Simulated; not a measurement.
# G0W0 on several functionals: Cs2CoAgF6 (Fm-3m)

Aim: G0W0 for Cs2CoAgF6 (Fm-3m) on several starting functionals, at one mesh, band count and screening cutoff.

Main program and level: unnamed code; G0W0 on several functionals, plane waves, PAW.

In doubt: one-shot GW on d or f shells is unsure, so the values of those runs are not to be relied on.

### Step 1. Set-up

It takes space group Fm-3m (No. 225, cubic). The conventional cell has a = 8.946 Å, b = 8.946 Å, c = 8.946 Å, α = 90.00°, β = 90.00°, γ = 90.00°. Nearest to Cs lie 12 F at 3.18 Å. Co has 6 F at 1.90 Å nearest. Ag has 6 F at 2.57 Å nearest. F has 1 Co at 1.90 Å and 1 Ag at 2.57 Å and 4 Cs at 3.18 Å nearest. Farther neighbours and most contacts between anions are not listed.

The cell is the Materials Project's (PBE, PBE+U or r2SCAN) relaxed one; the ions were relaxed with PBE or PBE+U in the database cell. Spin-orbit coupling is left out unless a step names it.

### Step 2. G0W0 on PBE

G0W0 replaces the xc potential by the self-energy, built once from these orbitals. Only a window of levels is corrected, while the sums run over the empty bands that the input names. This step takes PAW set soft_1 files.

This step: G0W0 on PBE, plane waves, PAW; PAW set soft_1.

The input, input.yaml:

```yaml
crystal:
  lattice:
    - [0.0, 4.4729692616, 4.4729692616]
    - [4.4729692616, 0.0, 4.4729692616]
    - [4.4729692616, 4.4729692616, 0.0]
  atoms:
    - { symbol: Cs, position: [0.25, 0.25, 0.25] }
    - { symbol: Cs, position: [0.75, 0.75, 0.75] }
    - { symbol: Co, position: [0.0, 0.0, 0.0] }
    - { symbol: Ag, position: [0.5, 0.5, 0.5] }
    - { symbol: F, position: [0.212751416, 0.212751416, 0.787248584] }
    - { symbol: F, position: [0.212751416, 0.787248584, 0.787248584] }
    - { symbol: F, position: [0.787248584, 0.787248584, 0.212751416] }
    - { symbol: F, position: [0.212751416, 0.787248584, 0.212751416] }
    - { symbol: F, position: [0.787248584, 0.212751416, 0.787248584] }
    - { symbol: F, position: [0.787248584, 0.212751416, 0.212751416] }
kpoints:
  mp_grid: { grid: [4, 4, 4] }
hamiltonian:
  xc: pbe
  pseudopotentials: { kind: paw, paw: { folder: soft_1 } }
scf:
  occupations: { method: fixed }
gw:
  n_empty_bands: 981
  ecut_chi: 180.0
  qp_bands: [v3, c3]
  qp_kpoints: band_edges
  screening: { model: contour_deformation }
```

Run with:

```sh
> dft run input.yaml --threads 2 --pin off --max-ram 92160MiB --backend cuda --events-out ev --progress --plain --runs-dir out --devices 1 --max-vram 13GiB
```

Numbers of over 12 decimals in the logs are rounded to 6 here.

Log:

```text
GPUs: using 1 of 1 available (devices: 1).
Engine: dft, x86_64-unknown-linux-gnu
Pseudopotentials: kind: paw
Pseudopotential: Cs, paw, valence charge 9, recommended cutoff 420 eV (normal), soft_1/Cs.paw
Pseudopotential: Co, paw, valence charge 17, recommended cutoff 420 eV (normal), soft_1/Co.paw
Pseudopotential: Ag, paw, valence charge 19, recommended cutoff 420 eV (normal), soft_1/Ag.paw
Pseudopotential: F, paw, valence charge 7, recommended cutoff 420 eV (normal), soft_1/F.paw
Functional definition: PBE
  parameter kappa = 0.804
  parameter beta = 0.066725
  exchange = pbe_x(kappa = kappa, mu = beta*pi^2/3)
  correlation = pbe_c(beta = beta)
device memory: the entry about to start is reckoned to put 2.8 GiB on a device that reports 48.6 GiB free (of which the cap on the GPU budget leaves the run 13.0 GiB)
GPU FFT provider: cuFFT
GPU libraries: cuBLAS 13.8.2, cuFFT 12.4.0, cuSOLVER 12.3.4
Crystal: 10 atoms, lattice volume = 178.985 Å³
Basis set: ecut = 420 eV, 3479 PW (Γ)
Bands: 58, of which v1, the nominal top of the filled ones, is band 48 counted from 1 (47 counted from 0)
Symmetry: 48 space group operations
Space group: Fm-3m (ITA 225), of the structure as read, at distance tolerance 5.6e-5 Å
k-points: 8 of 64
Non-local potential: Cs, projectors of the file, l = 0: 3, l = 1: 2, l = 2: 2, l = 3: 2
Non-local potential: Co, projectors of the file, l = 0: 3, l = 1: 2, l = 2: 3, l = 3: 1
Non-local potential: Ag, projectors of the file, l = 0: 3, l = 1: 2, l = 2: 2, l = 3: 1
Non-local potential: F, projectors of the file, l = 0: 2, l = 1: 2, l = 2: 1
PAW form: soft (Blöchl's): semilocal exchange-correlation on the pseudo side does not see the compensation charge
PAW one-centre angular grid: Cs, 194 points (default); XC on 64 Gauss nodes
PAW one-centre angular grid: Co, 590 points (default); XC on 64 Gauss nodes
PAW one-centre angular grid: Ag, 590 points (default); XC on 64 Gauss nodes
PAW one-centre angular grid: F, 110 points (default); XC on 64 Gauss nodes
Initial density: superposition of atomic densities (chi_scale 0.1, normalization cell, long waves kept (reshape's long-wave potential 0.01 eV rms))
Initial wavefunctions: pseudopotential atomic-orbital guess
GPU buffer pool allocated for 91125 grid points (all kernels)
GPU transforms: local potential and band sums: pruned to the plane-wave sphere, on 45×45×45
Functional: x = pbe(κ = 0.804, μ = 0.219515), c = pbe(β = 0.066725)
SCF iter   1: F=—  HF=-28937.044264 eV  |F-HF|=—  |Δ(HF+E_count)|=         —  Δρ=3.36e-1  dr2=1.65e2  ethr=3.10e-3  ⟨swp⟩=5.0  Hψ=1454  notcnv=0  defer=62
preconditioner: auto → Resta (q_TF=auto, 2.459 Å⁻¹)  ε∞=5.0  [insulator: Δε(μ)=0.088 eV  Ē_g=12.422 eV  n_scr=58 (ndim 8)  ℏωp=24.8 eV  f_vac=0.014  ε∞_Penn≈5.0]
SCF iter   2: F=—  HF=-28964.913366 eV  |F-HF|=—  |Δ(HF+E_count)|=    2.79e1  Δρ=5.79e-1  dr2=5.91e2  ethr=3.10e-3  ⟨swp⟩=4.6  Hψ=1450  notcnv=0  defer=54  recentre
SCF iter   3: F=—  HF=-28914.525078 eV  |F-HF|=—  |Δ(HF+E_count)|=    5.04e1  Δρ=7.65e-2  dr2=8.75e0  ethr=3.10e-3  ⟨swp⟩=3.0  Hψ=1359  notcnv=0  defer=61
SCF iter   4: F=—  HF=-28913.269159 eV  |F-HF|=—  |Δ(HF+E_count)|=    1.26e0  Δρ=3.43e-2  dr2=1.47e0  ethr=3.10e-3  ⟨swp⟩=2.0  Hψ=668  notcnv=0  defer=64
SCF iter   5: F=—  HF=-28913.034973 eV  |F-HF|=—  |Δ(HF+E_count)|=   2.34e-1  Δρ=1.71e-2  dr2=4.05e-1  ethr=1.53e-3  ⟨swp⟩=2.0  Hψ=803  notcnv=0  defer=64
SCF iter   6: F=—  HF=-28913.013171 eV  |F-HF|=—  |Δ(HF+E_count)|=   2.18e-2  Δρ=8.33e-3  dr2=1.20e-1  ethr=4.22e-4  ⟨swp⟩=2.0  Hψ=572  notcnv=0  defer=64
SCF iter   7: F=—  HF=-28913.002581 eV  |F-HF|=—  |Δ(HF+E_count)|=   1.06e-2  Δρ=2.07e-3  dr2=1.23e-2  ethr=1.25e-4  ⟨swp⟩=2.0  Hψ=497  notcnv=0  defer=64
SCF iter   8: F=—  HF=-28913.000608 eV  |F-HF|=—  |Δ(HF+E_count)|=   1.97e-3  Δρ=1.09e-3  dr2=2.40e-3  ethr=1.28e-5  ⟨swp⟩=2.1  Hψ=648  notcnv=0  defer=64
SCF iter   9: F=—  HF=-28912.999888 eV  |F-HF|=—  |Δ(HF+E_count)|=   7.20e-4  Δρ=3.03e-4  dr2=1.28e-4  ethr=2.50e-6  ⟨swp⟩=2.0  Hψ=676  notcnv=0  defer=64
SCF iter  10: F=—  HF=-28912.999888 eV  |F-HF|=—  |Δ(HF+E_count)|=   2.61e-7  Δρ=3.56e-4  dr2=1.83e-4  ethr=1.33e-7  ⟨swp⟩=2.0  Hψ=847  notcnv=0  defer=55
SCF iter  11: F=—  HF=-28912.999867 eV  |F-HF|=—  |Δ(HF+E_count)|=   2.09e-5  Δρ=9.46e-5  dr2=1.18e-5  ethr=1.33e-7  ⟨swp⟩=2.0  Hψ=626  notcnv=0  defer=23
SCF iter  12: F=—  HF=-28912.999869 eV  |F-HF|=—  |Δ(HF+E_count)|=   1.60e-6  Δρ=7.82e-5  dr2=7.88e-6  ethr=1.23e-8  ⟨swp⟩=2.1  Hψ=766  notcnv=0  defer=17
SCF iter  13: F=—  HF=-28912.999868 eV  |F-HF|=—  |Δ(HF+E_count)|=   8.61e-7  Δρ=3.01e-5  dr2=1.27e-6  ethr=8.21e-9  ⟨swp⟩=1.1  Hψ=450  notcnv=0  defer=17
SCF iter  14: F=-28912.999868 eV  HF=-28912.999868 eV  |F-HF|=5.75e-8  |Δ(HF+E_count)|=   8.72e-8  Δρ=7.31e-6  dr2=7.14e-8  ethr=1.04e-10  ⟨swp⟩=9.0  Hψ=1951  notcnv=0
SCF 1 converged in 14 iterations: F = -28912.999868 eV  dr2 = 7.14e-8
  greatest PAW one-centre occupation: 1.001 electrons in one spin orbital (limit 2), on the Ag atom at site 3 (counted from 0), in its partial waves of l = 0
device memory: the entry about to start is reckoned to put 3.5 GiB on a device that reports 46.0 GiB free (of which the cap on the GPU budget leaves the run 13.0 GiB)
NSCF: frozen V_eff on 8 k-points
[...]
E_kinetic    = 2227.071701
  E_local      = -12633.497273  (includes V_loc(G=0)·N_el)
  E_nonlocal   = 1035.792061
  E_hartree    = 5488.149625
  E_xc         = -1069.384160
  E_vxc        = -1183.325764  (∫ρ·V_xc dr)
  E_paw        = -16875.852811  (= ΣΔE_a)
  E_vpaw       = -1501.557210  (= ΣTr[D̂ρ^β])
  E_aug_tail   = 0.004478  (compensation charges beyond the density's cutoff)
  E_ewald      = -7085.283487
  E_smearing   = -0.000000  (= −TS)
  E_closure    = -0.000000  (closes the sum)
  Σ components = -28912.999868   (vs F -28912.999868, Δ=0.00e0)
--- Band table (eV; the first three rows and the last of 8) ---
  k-point 0: bands = [... 44 lower, 3.5852, 5.5232, 5.5232, 5.5232, 7.2227, 7.2227, 7.8756, 11.5538, ... 6 higher]
  k-point 1: bands = [... 44 lower, 3.8185, 5.4871, 5.5056, 5.5056, 7.0806, 7.0806, 8.3044, 11.5415, ... 6 higher]
  k-point 2: bands = [... 44 lower, 4.0160, 5.4450, 5.4870, 5.4870, 6.9385, 6.9385, 8.6874, 11.8176, ... 6 higher]
  k-point 7: bands = [... 44 lower, 3.8598, 5.4607, 5.4607, 5.5000, 6.5716, 7.0378, 9.2701, 12.1279, ... 6 higher]
--- G₀W₀: contour deformation, 8 samples at zero and on the imaginary axis and 3 off it, 64 q-points, 981 empty bands' worth ---
  eigenvalues of the whole cell's RPA ε∞ on this k-mesh (on a slab, of 1 + 4πα/V) = 3.0440, 3.0440, 3.0440; static W/v taken at q = 0 is 0.328511
  bands read: the sum over 1029 bands ends inside a degenerate multiplet in 1 slot, whose members it reads at an even weight; the widest, k=6: bands 1029 to 1030 (counted from 1) at 1/2 each
  gw.qp_kpoints: band_edges: 8 of 8 stored k-points solved, in 1 pass; an edge of the gap read off the rows below is read off those points alone
  `?` marks the rows in doubt; gw_qp.tsv's column doubts and the gw_qp event give each row's grounds
    ik  band        ε_KS         Σx   Σc(E_QP)       V_xc       Z   E_QP_lin       E_QP  E_QP is
     0    46      5.5232   -41.8485     8.5080   -32.7524  0.6306     4.9120     4.9351  root
     0    47      5.5232   -41.8485     8.5080   -32.7524  0.6306     4.9120     4.9351  root
     0    48      5.5232   -41.8485     8.5080   -32.7524  0.6306     4.9120     4.9351  root
     0    49      7.2227   -24.7785    -6.4927   -32.7427  0.6473     8.8363     8.6942  root ?
     0    50      7.2227   -24.7785    -6.4927   -32.7427  0.6473     8.8363     8.6942  root ?
     0    51      7.8756    -7.7091    -4.1973   -12.6469  0.7982     8.6305     8.6160  root
     1    46      5.4871   -41.9201     8.5753   -32.7758  0.6268     4.8955     4.9182  root
     1    47      5.5056   -41.9031     8.5559   -32.7706  0.6284     4.9062     4.9289  root
     1    48      5.5056   -41.9031     8.5559   -32.7706  0.6284     4.9062     4.9289  root
     1    49      7.0806   -24.1945    -6.6189   -32.3203  0.6520     8.7227     8.5875  root ?
     1    50      7.0806   -24.1945    -6.6189   -32.3203  0.6520     8.7227     8.5875  root ?
     1    51      8.3044    -8.6462    -4.2107   -13.6211  0.7814     9.0909     9.0687  root
     2    46      5.4450   -41.9810     8.6537   -32.7815  0.6222     4.8771     4.8992  root
     2    47      5.4870   -41.9466     8.6017   -32.7802  0.6261     4.9000     4.9223  root
     2    48      5.4870   -41.9466     8.6017   -32.7802  0.6261     4.9000     4.9223  root
     2    49      6.9385   -23.6326    -6.8177   -32.0015  0.6553     8.6222     8.4898  root ?
     2    50      6.9385   -23.6326    -6.8177   -32.0015  0.6553     8.6222     8.4898  root ?
     2    51      8.6874    -9.1869    -4.3330   -14.2923  0.7602     9.4998     9.4597  root
     3    46      5.4856   -41.8973     8.5594   -32.7649  0.6272     4.8897     4.9127  root
     3    47      5.5042   -41.9801     8.5857   -32.8228  0.6276     4.9103     4.9326  root
     3    48      5.5042   -41.9801     8.5857   -32.8228  0.6276     4.9103     4.9326  root
     3    49      6.7715   -21.9030    -6.4644   -29.8673  0.6730     8.3738     8.2714  root ?
     3    50      7.2249   -24.7936    -6.5002   -32.7663  0.6470     8.8401     8.6975  root ?
     3    51      8.5756   -10.4794    -4.5605   -15.8747  0.7465     9.4590     9.4103  root
     4    46      5.4555   -41.9588     8.6245   -32.7796  0.6237     4.8784     4.9008  root
     4    47      5.4823   -42.0357     8.6333   -32.8436  0.6251     4.9015     4.9235  root
     4    48      5.4936   -42.0474     8.6266   -32.8579  0.6259     4.9088     4.9307  root
     4    49      6.6207   -21.1589    -6.4273   -29.0859  0.6801     8.2121     8.1204  root
     4    50      7.0877   -24.2605    -6.6269   -32.3950  0.6514     8.7318     8.5953  root ?
     4    51      9.0512   -11.6773    -4.9599   -17.4478  0.6927     9.9510     9.8617  root ?
     5    46      5.4708   -41.9483     8.6196   -32.7713  0.6247     4.8911     4.9133  root
     5    47      5.4719   -42.0070     8.6253   -32.8237  0.6247     4.8916     4.9138  root
     5    48      5.4951   -41.9796     8.5999   -32.8118  0.6267     4.9049     4.9272  root
     5    49      6.8863   -22.5259    -6.3388   -30.3407  0.6693     8.4682     8.3623  root ?
     5    50      6.9379   -23.6200    -6.8225   -31.9940  0.6554     8.6220     8.4894  root ?
     5    51      8.8267   -10.7818    -4.6786   -16.2797  0.7265     9.7102     9.6460  root
     6    46      5.4480   -41.9308     8.6060   -32.7670  0.6239     4.8673     4.8902  root
     6    47      5.5004   -42.1385     8.6469   -32.9303  0.6258     4.9174     4.9391  root
     6    48      5.5004   -42.1385     8.6469   -32.9303  0.6258     4.9174     4.9391  root
     6    49      6.3608   -19.7859    -6.2968   -27.5553  0.6931     7.9075     7.8334  root
     6    50      7.2269   -24.8044    -6.5080   -32.7856  0.6468     8.8434     8.7001  root ?
     6    51      9.3612   -13.0893    -4.9174   -19.3060  0.6266    10.2404    10.6604  root ?
     7    46      5.4607   -41.9958     8.6390   -32.8035  0.6237     4.8852     4.9074  root
     7    47      5.4607   -41.9958     8.6390   -32.8035  0.6237     4.8852     4.9074  root
     7    48      5.5000   -42.1402     8.6481   -32.9311  0.6258     4.9173     4.9390  root
     7    49      6.5716   -20.8143    -6.1506   -28.4162  0.6868     8.1025     8.0230  root
     7    50      7.0378   -24.0426    -6.7036   -32.2696  0.6525     8.6967     8.5614  root ?
     7    51      9.2701   -12.5867    -5.2501   -18.6522  0.6498    10.1601    10.0855  root ?
[key lines of the parts left out:]
SCF converged after 14 iterations
Free energy (F): -28912.999868 eV
Fermi energy:    5.523165 eV
```

Wall time 60 s (1 × NVIDIA H100 80GB HBM3 (shared by 6 runs) with 2 threads of AMD EPYC 7R13 (Zen 3), shared host); peak memory 3.6 GiB; 92 s of CPU time.

In the SCF lines HF is the Harris–Foulkes energy and dr2 the Hartree energy of the density residual, in eV; the loop may stop once dr2 is under the threshold and the program's other checks hold. Hψ counts applications of the Hamiltonian.

Numbers from this step:

```yaml
bands_summed: 1029
rpa_eps_infinity_on_this_mesh_eigenvalues: 3.044, 3.044, 3.044
plane_waves_in_the_screening_matrix: 941
q_points_in_the_mesh: 64
g0w0_gap_on_the_mesh: 2.894 eV
k_of_the_valence_top: 0, -0.5, -0.5
k_of_the_conduction_bottom: 0, -0.5, -0.5
starting_gap_on_the_mesh: 0.8376 eV
z_at_the_valence_top: 0.6258
z_at_the_conduction_bottom: 0.6931
least_direct_g0w0_gap_on_the_computed_points: 2.894 eV
```

The gap on the mesh goes from 0.84 eV to 2.89 eV, a correction of +2.06 eV, though a band edge has moved to another state.

(Continued in part 2 of 2.)

[Paths, hosts, dates, memory and timing lines, banners, echoed tables and standing remarks are left out of the program output.]

[Logs are printed without paths, hosts, clocks, repeated set-up lines and the standing remarks that a program may print on its own settings, such as how far it seeks lower states.]

[Runs of the session that timed out or met a known fault of the program may be left out.]

[Cells called generated may have been cut or substituted from an entry of the Crystallography Open Database or the Materials Project.]

[Hosts, paths, dates, database ids (printed as entryN), source tags and the programs' standing remarks are cut or masked in the printed files.]
